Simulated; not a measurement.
# Bands by layer and vacuum level of the (111) face of fcc Pb (6-atom slab)

Wanted: the bands by layer, the work function or ionisation potential, and valence spectra of the (111) face of fcc Pb (6-atom slab). Spin–orbit coupling is left out of the bands unless a step names it.

Calculated with an electronic-structure code; DFT, PBEsol, plane-wave PAW, default files, scalar-relativistic.

### 1. The starting structure

The cell holds 6 atoms: 6 Pb. Its edges and angles: a = 3.500 Å, b = 3.500 Å, c = 28.290 Å, α = 90.0°, β = 90.0°, γ = 60.0°. It derives from Pb. How the cell was made: stoichiometric; both faces alike. Regions: L1, 1 atom (1 Pb); L2, 1 atom (1 Pb); L3, 1 atom (1 Pb); rest, 3 atoms (3 Pb). Vacuum lies along c.

### 2. Relaxing the atoms

The cut or typed positions aren't at rest, and spectra shift with geometry, so the relaxation comes first. 2 atoms are held to stand for the bulk.

input.yaml

```yaml
crystal:
  lattice:
    - [3.5002068511, 0.0, 0.0]
    - [1.7501034256, 3.0312680516, 0.0]
    - [0.0, 0.0, 28.2895346325]
  atoms:
    - { symbol: Pb, position: [0.0, 0.0, 0.752558673] }
    - { symbol: Pb, position: [0.333333333, 0.333333333, 0.651535204] }
    - { symbol: Pb, position: [0.666666667, 0.666666667, 0.550511735] }
    - { symbol: Pb, position: [0.0, 0.0, 0.449488265] }
    - { symbol: Pb, position: [0.333333333, 0.333333333, 0.348464796] }
    - { symbol: Pb, position: [0.666666667, 0.666666667, 0.247441327] }
kpoints:
  mp_grid: { grid: [12, 12, 1] }
scf:
  occupations: { method: fermi_dirac, width: 0.05 }
  n_extra_bands: 8
hamiltonian:
  xc: pbesol
  pseudopotentials: { kind: paw }
output:
  forces: true
  write_potential: true
  volumetric_format: []
relax:
  f_tol: 0.03
  max_steps: 45
  constraints: [{ sites: [2, 3] }]
```

Started as:

```
dft run input.yaml --threads 4 --pin off --max-ram 10240MiB --backend cpu --events-out ev --progress --plain --runs-dir out
```

Numbers of over 12 decimals in the logs are rounded to 6 here.

Output:

```text
scf.n_extra_bands = 8 over 42 filled bands (N_el = 84.0): the run solves 50 bands
Engine: dft, aarch64-unknown-linux-gnu
Pseudopotentials: kind: paw
Pseudopotential: Pb, paw, valence charge 14, recommended cutoff 420 eV (normal), Pb.paw
Functional definition: PBEsol
  exchange = pbesol_x
  correlation = pbesol_c
Crystal: 6 atoms, lattice volume = 300.154 Å³
Basis set: ecut = 420 eV, 5885 PW (Γ), exchange–correlation on 48×48×384 points (8 copies of the dense FFT grid, shifted against one another)
Bands: 50, of which v1, the nominal top of the filled ones, is band 42 counted from 1 (41 counted from 0)
Symmetry: 12 space group operations
Space group: P-3m1 (ITA 164), of the structure as read, at distance tolerance 6.7e-5 Å
k-points: 19 of 144
Non-local potential: Pb, projectors of the file, l = 0: 2, l = 1: 2, l = 2: 2, l = 3: 2
PAW form: soft (Blöchl's): semilocal exchange-correlation on the pseudo side does not see the compensation charge
PAW frozen core: Pb, regenerated for the run's functional, and the local potential with it (the file was generated under x = pbe(κ = 0.804, μ = 0.219515), c = pbe(β = 0.066725))
PAW one-centre angular grid: Pb, 590 points (default); XC on 64 Gauss nodes
Initial density: superposition of atomic densities (neutral atoms: chi_scale 0, normalization atom), corrected by the library's trained network
Initial wavefunctions: pseudopotential atomic-orbital guess
Functional: x = pbesol(κ = 0.804, μ = 0.123457), c = pbesol(β = 0.046)
SCF iter   1: F=—  HF=-70529.155934 eV  |F-HF|=—  |Δ(HF+E_count)|=         —  Δρ=1.94e-3  dr2=1.51e-1  ethr=1.77e-3  ⟨swp⟩=8.1  Hψ=3922  notcnv=0  defer=2
preconditioner: auto → LDOS  [metal: Δε(μ)=0.021 eV  Ē_g=15.701 eV  σ=0.050 eV  W_gap=0.10  n_scr=60 (ndim 8)  ℏωp=19.6 eV  f_vac=0.361  D(μ)=3.39/eV (n_scr^D=12)  β→1.0]
SCF iter   2: F=—  HF=-70529.150343 eV  |F-HF|=—  |Δ(HF+E_count)|=   5.59e-3  Δρ=9.96e-4  dr2=4.74e-3  ethr=1.79e-4  ⟨swp⟩=3.3  Hψ=1794  notcnv=0  defer=28
SCF iter   3: F=—  HF=-70529.149448 eV  |F-HF|=—  |Δ(HF+E_count)|=   8.95e-4  Δρ=3.87e-4  dr2=2.30e-3  ethr=5.64e-6  ⟨swp⟩=2.0  Hψ=1763  notcnv=0  defer=24
SCF iter   4: F=—  HF=-70529.149233 eV  |F-HF|=—  |Δ(HF+E_count)|=   2.14e-4  Δρ=1.04e-4  dr2=2.06e-4  ethr=2.74e-6  ⟨swp⟩=2.2  Hψ=1534  notcnv=0  defer=24
iter 5 did not close the SCF: its close was put off for the readings that it lacked (scf_convergence_deferred on its scf_iter line)
SCF iter   5: F=-70529.149211 eV  HF=-70529.149219 eV  |F-HF|=7.44e-6  |Δ(HF+E_count)|=   1.49e-5  Δρ=1.54e-5  dr2=8.67e-6  ethr=2.46e-7  ⟨swp⟩=1.4  Hψ=1085  notcnv=0  defer=24
SCF iter   6: F=-70529.149218 eV  HF=-70529.149218 eV  |F-HF|=1.58e-7  |Δ(HF+E_count)|=   1.48e-7  Δρ=4.66e-6  dr2=2.78e-7  ethr=1.03e-8  ⟨swp⟩=9.9  Hψ=8435  notcnv=0
SCF 1 converged in 6 iterations: F = -70529.149218 eV  dr2 = 2.78e-7
  greatest PAW one-centre occupation: 0.979 electrons in one spin orbital (limit 2), on the Pb atom at site 5 (counted from 0), in its partial waves of l = 2
relax step   1: F+E_penalty+E_count = -70529.14921825 eV  Δ(F+E_penalty+E_count) = +0.000e0 eV  max|allowed force component| = 2.670e-1 eV/Å  Δτ_max = 0.0000 Å  (6 SCF iters, dr2 threshold 2.25e-5 eV, accepted)
Initial density: handed on by an earlier stage of this run
Initial wavefunctions: those handed on with the density
iter 1 solved again at ethr=1.58e-5 eV; its pass at ethr=3.10e-3 eV (dr2=1.32e-2 eV) is discarded
SCF iter   1: F=—  HF=-70529.183601 eV  |F-HF|=—  |Δ(HF+E_count)|=         —  Δρ=8.95e-4  dr2=1.40e-2  ethr=1.58e-5  ⟨swp⟩=2.0  Hψ=3271  notcnv=0  defer=25
preconditioner: auto → LDOS  [metal: Δε(μ)=0.024 eV  Ē_g=15.749 eV  σ=0.050 eV  W_gap=0.12  n_scr=60 (ndim 8)  ℏωp=19.6 eV  f_vac=0.367  D(μ)=3.33/eV (n_scr^D=12)  β→1.0]
SCF iter   2: F=—  HF=-70529.182242 eV  |F-HF|=—  |Δ(HF+E_count)|=   1.36e-3  Δρ=2.33e-4  dr2=2.41e-4  ethr=1.58e-5  ⟨swp⟩=2.0  Hψ=1029  notcnv=0  defer=25
SCF iter   3: F=—  HF=-70529.182415 eV  |F-HF|=—  |Δ(HF+E_count)|=   1.73e-4  Δρ=1.60e-4  dr2=1.62e-4  ethr=2.87e-7  ⟨swp⟩=2.0  Hψ=1754  notcnv=0  defer=27
SCF iter   4: F=—  HF=-70529.182381 eV  |F-HF|=—  |Δ(HF+E_count)|=   3.42e-5  Δρ=3.46e-5  dr2=5.14e-6  ethr=1.93e-7  ⟨swp⟩=2.0  Hψ=1709  notcnv=0  defer=27
SCF iter   5: F=-70529.182381 eV  HF=-70529.182382 eV  |F-HF|=7.62e-8  |Δ(HF+E_count)|=   9.42e-7  Δρ=7.53e-6  dr2=2.14e-7  ethr=5.30e-9  ⟨swp⟩=11.3  Hψ=8785  notcnv=0
SCF 2 converged in 5 iterations: F = -70529.182381 eV  dr2 = 2.14e-7
  Residual-converged pass: ⟨swp⟩=1.0  Hψ=1026  notcnv=0  max |occ|·‖R‖ = 7.0e-9 eV (tolerance 1.0e-8 eV)  dr2=2.14e-7  dr2_onsite=2.44e-8  max |Δocc| = 3.4e-11
  greatest PAW one-centre occupation: 0.978 electrons in one spin orbital (limit 2), on the Pb atom at site 5 (counted from 0), in its partial waves of l = 2
relax step   2: F+E_penalty+E_count = -70529.18238146 eV  Δ(F+E_penalty+E_count) = -3.316e-2 eV  max|allowed force component| = 2.794e-2 eV/Å  Δτ_max = 0.0835 Å  (5 SCF iters, dr2 threshold 4.45e-6 eV, accepted)
iter 1 solved again at ethr=2.54e-10 eV; its pass at ethr=3.10e-3 eV (dr2=2.13e-7 eV) is discarded
SCF iter   1: F=—  HF=-70529.182394 eV  |F-HF|=—  |Δ(HF+E_count)|=         —  Δρ=7.54e-6  dr2=2.14e-7  ethr=2.54e-10  ⟨swp⟩=1.0  Hψ=2375  notcnv=0  defer=27
preconditioner: auto → LDOS  [metal: Δε(μ)=0.027 eV  Ē_g=15.744 eV  σ=0.050 eV  W_gap=0.13  n_scr=60 (ndim 8)  ℏωp=19.6 eV  f_vac=0.367  D(μ)=3.31/eV (n_scr^D=12)  β→1.0]
SCF iter   2: F=-70529.182382 eV  HF=-70529.182382 eV  |F-HF|=6.04e-8  |Δ(HF+E_count)|=   1.23e-5  Δρ=4.89e-6  dr2=7.75e-8  ethr=1.19e-10  ⟨swp⟩=8.1  Hψ=7740  notcnv=0
SCF 3 converged in 2 iterations: F = -70529.182382 eV  dr2 = 7.75e-8
relax step   3: F+E_penalty+E_count = -70529.18238150 eV  Δ(F+E_penalty+E_count) = -4.497e-8 eV  max|allowed force component| = 2.795e-2 eV/Å  Δτ_max = 0.0000 Å  (2 SCF iters, accepted)
NSCF: frozen V_eff on 19 k-points
the band table was solved once a step of the walk had ended and its energy, with any forces and stress, was formed, with the checks that follow a solve (4383 applications of the Hamiltonian). They found nothing against the state; the energy, forces and stress were not computed again (output.eigenvalues in the input reference)
WARN: The output density's exchange-correlation potential varies sharply where the density is thin. Do not read a vacuum level from v_tot or v_xc, or from such a field of the output density. On a cell that repeats whose density bears no net charge and no dipole along the vacuum's axis use v_es (v_loc + v_h of the components); under efield.dipole_correction with no amplitude use v_es + v_field, which holds any externa [...]
SCF converged after 2 iterations
Free energy (F): -70529.182382 eV
Harris-Foulkes:  -70529.182382 eV  (|F-HF|=6.04e-8)
Internal energy: -70529.155378 eV  (E = F + TS)
E sigma→0 (E₀):  -70529.168880 eV
Entropy (-TS):   -0.027004 eV (-4.501 meV/atom)
Fermi energy:    5.003599 eV
--- Per-component energies (eV) ---
  E_band       = -714.039698
  E_kinetic    = 1733.697469
  E_local      = -52315.835154  (includes V_loc(G=0)·N_el)
  E_nonlocal   = 2109.601102
  E_hartree    = 25282.789265
  E_xc         = -1313.675953
  E_vxc        = -795.871508  (∫ρ·V_xc dr)
  E_paw        = -61533.152191  (= ΣΔE_a)
  E_vpaw       = -2011.210336  (= ΣTr[D̂ρ^β])
  E_aug_tail   = 0.000286  (compensation charges beyond the density's cutoff)
  E_ewald      = 15507.047098
  E_core_change = 0.372700  (= ΣΔE_core)
  E_smearing   = -0.027004  (= −TS)
  E_closure    = 0.000000  (closes the sum)
  Σ components = -70529.182382   (vs F -70529.182382, Δ=0.00e0)
--- Forces (eV/Å), atoms counted from 1 ---
  atom   1  Pb    -0.00000000     0.00000000    -0.02258032
  atom   2  Pb     0.00000000    -0.00000000     0.02794707
  atom   3  Pb    -0.00000000     0.00000000     0.02316420
  atom   4  Pb     0.00000000     0.00000000    -0.02316420
  atom   5  Pb    -0.00000000     0.00000000    -0.02794707
  atom   6  Pb     0.00000000    -0.00000000     0.02258032
  max |Σ_I F_I| component: 1.16e-17 eV/Å
--- Band table (eV; the first three rows and the last of 19) ---
  k-point 0: bands = [... 38 lower, 4.1297, 6.0978, 7.7560, 8.8246, 8.9508, 10.6623, 10.6623, 10.6645, ... 4 higher]
  k-point 1: bands = [... 38 lower, 4.2275, 6.1620, 7.8147, 8.8947, 9.0110, 9.3324, 9.5775, 9.9917, ... 4 higher]
  k-point 2: bands = [... 38 lower, 4.4790, 6.1690, 7.1525, 7.3785, 7.6151, 8.3117, 8.4766, 9.1232, ... 4 higher]
  k-point 18: bands = [... 38 lower, 2.5451, 2.9655, 2.9655, 3.1592, 3.8201, 3.9411, 3.9411, 4.6999, ... 4 higher]
--- Relaxed structure (3 steps of the walk, 3 accepted, 0 SCFs on fresh bases) ---
  F+E_penalty+E_count = -70529.18238150 eV   max|allowed force component| = 2.795e-2 eV/Å
  atoms:
    - { symbol: Pb, position: [-6.461443645414232e-19, 0, 0.749608] }
    - { symbol: Pb, position: [0.333333, 0.333333, 0.652917] }
    - { symbol: Pb, position: [0.666667, 0.666667, 0.550512] }
    - { symbol: Pb, position: [0.0, 0.0, 0.449488] }
    - { symbol: Pb, position: [0.333333, 0.333333, 0.347083] }
    - { symbol: Pb, position: [0.666667, 0.666667, 0.250392] }
```

The job ended after 11 s (4 threads of Arm Neoverse V1, shared host; peak memory 0.8 GiB).

Step by step:

```
step  energy less that of the first step (eV)  largest force component (eV/Å)
   1                                   0.0000                          0.2670
   2                                  -0.0332                          0.0279
   3                                  -0.0332                          0.0279
```

The run keeps the 12 symmetry operations that it works with, so distortions that break them were not tested.

The atoms that moved most (Å):

```
atom     dx     dy      dz  length
 Pb6  0.000  0.000   0.083   0.083
 Pb1  0.000  0.000  -0.083   0.083
 Pb2  0.000  0.000   0.039   0.039
 Pb5  0.000  0.000  -0.039   0.039
```

The relaxed structure:

```xyz
6
Lattice="3.5002 0.0000 0.0000 1.7501 3.0313 0.0000 0.0000 0.0000 28.2895" Properties=species:S:1:pos:R:3
Pb    0.0000    0.0000   21.2061
Pb    1.7501    1.0104   18.4707
Pb    3.5002    2.0208   15.5737
Pb    0.0000    0.0000   12.7158
Pb    1.7501    1.0104    9.8188
Pb    3.5002    2.0208    7.0835
```

This step gave:

```yaml
free_energy: -70529.1824 eV
energy_at_zero_smearing: -70529.1689 eV
smearing_term_ts: 0.02700 eV
fermi_energy: 5.004 eV
symmetry_operations: 12
work_function_upper_face: 3.905 eV
work_function_lower_face: 3.905 eV
```

The relaxation ends 5.5 meV an atom lower, with a largest force component of 0.028 eV/Å on the free atoms.

### 3. Layer-resolved bands, DOS and potential

The main run: bands along the zone's path, each state's share in the top and middle regions, the DOS and the planar potential.

input.yaml

```yaml
crystal:
  lattice:
    - [3.5002068511, 0.0, 0.0]
    - [1.7501034256, 3.0312680516, 0.0]
    - [0.0, 0.0, 28.2895346325]
  atoms:
    - { symbol: Pb, position: [0.0, 0.0, 0.7496076862] }
    - { symbol: Pb, position: [0.3333333333, 0.3333333333, 0.6529171982] }
    - { symbol: Pb, position: [0.6666666667, 0.6666666667, 0.550511735] }
    - { symbol: Pb, position: [0.0, 0.0, 0.449488265] }
    - { symbol: Pb, position: [0.3333333333, 0.3333333333, 0.3470828018] }
    - { symbol: Pb, position: [0.6666666667, 0.6666666667, 0.2503923138] }
kpoints:
  mp_grid: { grid: [12, 12, 1] }
scf:
  occupations: { method: fermi_dirac, width: 0.05 }
  n_extra_bands: 11
hamiltonian:
  xc: pbesol
  pseudopotentials: { kind: paw }
output:
  forces: true
  write_potential: true
  volumetric_format: []
  efg: { contact_densities: true }
  dos:
    projected: true
    de: 0.05
    e_range: [-30, 12]
    method: { smearing: { sigma: 0.15, scheme: gaussian } }
  eigenstates:
    kpoints:
      - [-0.33333333, 0.33333333, 0.0]
      - [-0.36666667, 0.31666667, 0.0]
      - [-0.4, 0.3, 0.0]
      - [-0.43333333, 0.28333333, 0.0]
      - [-0.46666667, 0.26666667, 0.0]
      - [0.5, 0.25, 0.0]
      # [... 40 more points ...]
      - [-0.36666667, 0.26666667, 0.0]
      - [-0.35, 0.3, 0.0]
    e_range: [-8.0, 4.0]
    unfold:
      supercell_matrix: [[1, 0, 0], [0, 1, 0], [0, 0, 1]]
      layers:
        axis: 3
        edges: [0.108997, 0.298737, 0.451654, 0.548346, 0.701262, 0.891003]
```

Output:

```text
[...]
Pb: output.efg is read without spin–orbit coupling, which moves field gradients at and beside such atoms by some per cent and up to a factor of two; PAW files take it under magnetization.noncollinear and magnetization.spin_orbit
[...]
Crystal: 6 atoms, lattice volume = 300.154 Å³
Basis set: ecut = 420 eV, 5885 PW (Γ), exchange–correlation on 48×48×384 points (8 copies of the dense FFT grid, shifted against one another)
Bands: 53, of which v1, the nominal top of the filled ones, is band 42 counted from 1 (41 counted from 0)
Symmetry: 12 space group operations
[...]
k-points: 19 of 144
[...]
SCF iter   1: F=—  HF=-70529.192239 eV  |F-HF|=—  |Δ(HF+E_count)|=         —  Δρ=2.03e-3  dr2=1.91e-1  ethr=1.77e-3  ⟨swp⟩=8.8  Hψ=4468  notcnv=0  defer=8
[...]
SCF iter   7: F=-70529.182382 eV  HF=-70529.182382 eV  |F-HF|=2.56e-8  |Δ(HF+E_count)|=   6.59e-8  Δρ=2.07e-6  dr2=3.38e-8  ethr=1.19e-10  ⟨swp⟩=17.4  Hψ=9066  notcnv=0
SCF 1 converged in 7 iterations: F = -70529.182382 eV  dr2 = 3.38e-8
[...]
NSCF: frozen V_eff on 48 k-points
[...]
SCF converged after 7 iterations
Free energy (F): -70529.182382 eV
[...]
Internal energy: -70529.155378 eV  (E = F + TS)
E sigma→0 (E₀):  -70529.168880 eV
Entropy (-TS):   -0.027004 eV (-4.501 meV/atom)
Fermi energy:    5.003562 eV
[...]
--- Forces (eV/Å), atoms counted from 1 ---
  atom   1  Pb    -0.00000000     0.00000000    -0.02259369
  atom   2  Pb     0.00000000    -0.00000000     0.02793618
  atom   3  Pb    -0.00000000    -0.00000000     0.02317408
  atom   4  Pb     0.00000000     0.00000000    -0.02317408
  atom   5  Pb    -0.00000000     0.00000000    -0.02793618
  atom   6  Pb     0.00000000    -0.00000000     0.02259369
  max |Σ_I F_I| component: 4.63e-18 eV/Å
--- PAW observables at the nuclei: V_zz in 10²¹ V/m², potentials from the cell's mean, atoms counted from 1 ---
  atom   1  Pb V_zz =    +4.596714   η = 0.0000   by run symmetry: allowed
            electrostatic potential = -17474.334171 V   contact ρ = 16511725.738983 e/Å³
  atom   2  Pb V_zz =    -2.141320   η = 0.0000   by run symmetry: allowed
            electrostatic potential = -17474.404663 V   contact ρ = 16511755.127339 e/Å³
  atom   3  Pb V_zz =    -0.884684   η = 0.0000   by run symmetry: allowed
            electrostatic potential = -17474.337967 V   contact ρ = 16511745.174227 e/Å³
  atom   4  Pb V_zz =    -0.884684   η = 0.0000   by run symmetry: allowed
            electrostatic potential = -17474.337967 V   contact ρ = 16511745.174227 e/Å³
  atom   5  Pb V_zz =    -2.141320   η = 0.0000   by run symmetry: allowed
            electrostatic potential = -17474.404663 V   contact ρ = 16511755.127339 e/Å³
  atom   6  Pb V_zz =    +4.596714   η = 0.0000   by run symmetry: allowed
            electrostatic potential = -17474.334171 V   contact ρ = 16511725.738983 e/Å³
--- Band table (eV; the first three rows and the last of 19) ---
  k-point 0: bands = [... 38 lower, 4.1296, 6.0977, 7.7560, 8.8246, 8.9511, 10.6622, 10.6622, 10.6647, ... 7 higher]
  k-point 1: bands = [... 38 lower, 4.2274, 6.1620, 7.8147, 8.8947, 9.0112, 9.3324, 9.5775, 9.9917, ... 7 higher]
  k-point 2: bands = [... 38 lower, 4.4790, 6.1690, 7.1525, 7.3785, 7.6150, 8.3117, 8.4766, 9.1232, ... 7 higher]
  k-point 18: bands = [... 38 lower, 2.5451, 2.9655, 2.9655, 3.1592, 3.8200, 3.9410, 3.9410, 4.6998, ... 7 higher]
```

Wall time 17 s (4 threads); peak memory 0.93 GiB; 64 s of CPU time.

Numbers from this step:

```
zero of energy                                 : Fermi level
share of occupied states in no projected shell : 0.0028 of the occupied states in the window
DOS at the Fermi level                         : 3.263 states/eV/cell
```

A(k,E), total over k along the path and E. Zero: Fermi level.

Ten even steps from '_' (0.0 eV⁻¹) to '@' (8.0 eV⁻¹), each cell a mean:
```
--==--....++--..----..........--::--::====::::::--..--::--::
==::__..==------==..__________..::......::==----::--::::..==
......::--::..::--______________::--::__..::--==++--==----..
__..::==--::::==......______......::::::..__..::::==----____
____------::==--..____......____..::....__....----==::....__
__------..::--::__________________::::::::........::--::..__
==::::..::==--..__________________..::::::__..______::--::==
::--....----::..........__..........::..::::__________==++::
++--::======..________......________..--::..__________..--++
--==++====--....__________________..::--::....________..--::
**++==++--....__....__________....____----::::::::--==++****
++====::____....____..........____....__------------==----++
________________..______________....____..::------::::::::__
__________________..............__________..::::::::::..____
____________________________________________..::::..________
____________________________________________________________
____________________________________________________________
____________________________________________________________
____________________________________________________________
__..::..____________________________________..............__
@@**==::::::__________________________..::------------==##@@
::==::::..::....__________________..::::....::::::--==**++::
```
Columns: k along the path (Å⁻¹) from 0 to 2.83; rows upwards: E (eV) from -7.7 to 3.07.

[end of part 1 of 2]

[Logs are printed without paths, hosts, clocks, repeated set-up lines and the standing remarks that a program may print on its own settings, such as how far it seeks lower states.]

[Hosts, paths, dates, database ids (printed as entryN), source tags and the programs' standing remarks are cut or masked in the printed files.]

[Maps of the electrostatic potential energy from the program leave out the sawtooth potential of an applied field or a dipole correction, so their vacuum need not be flat; work functions include it.]
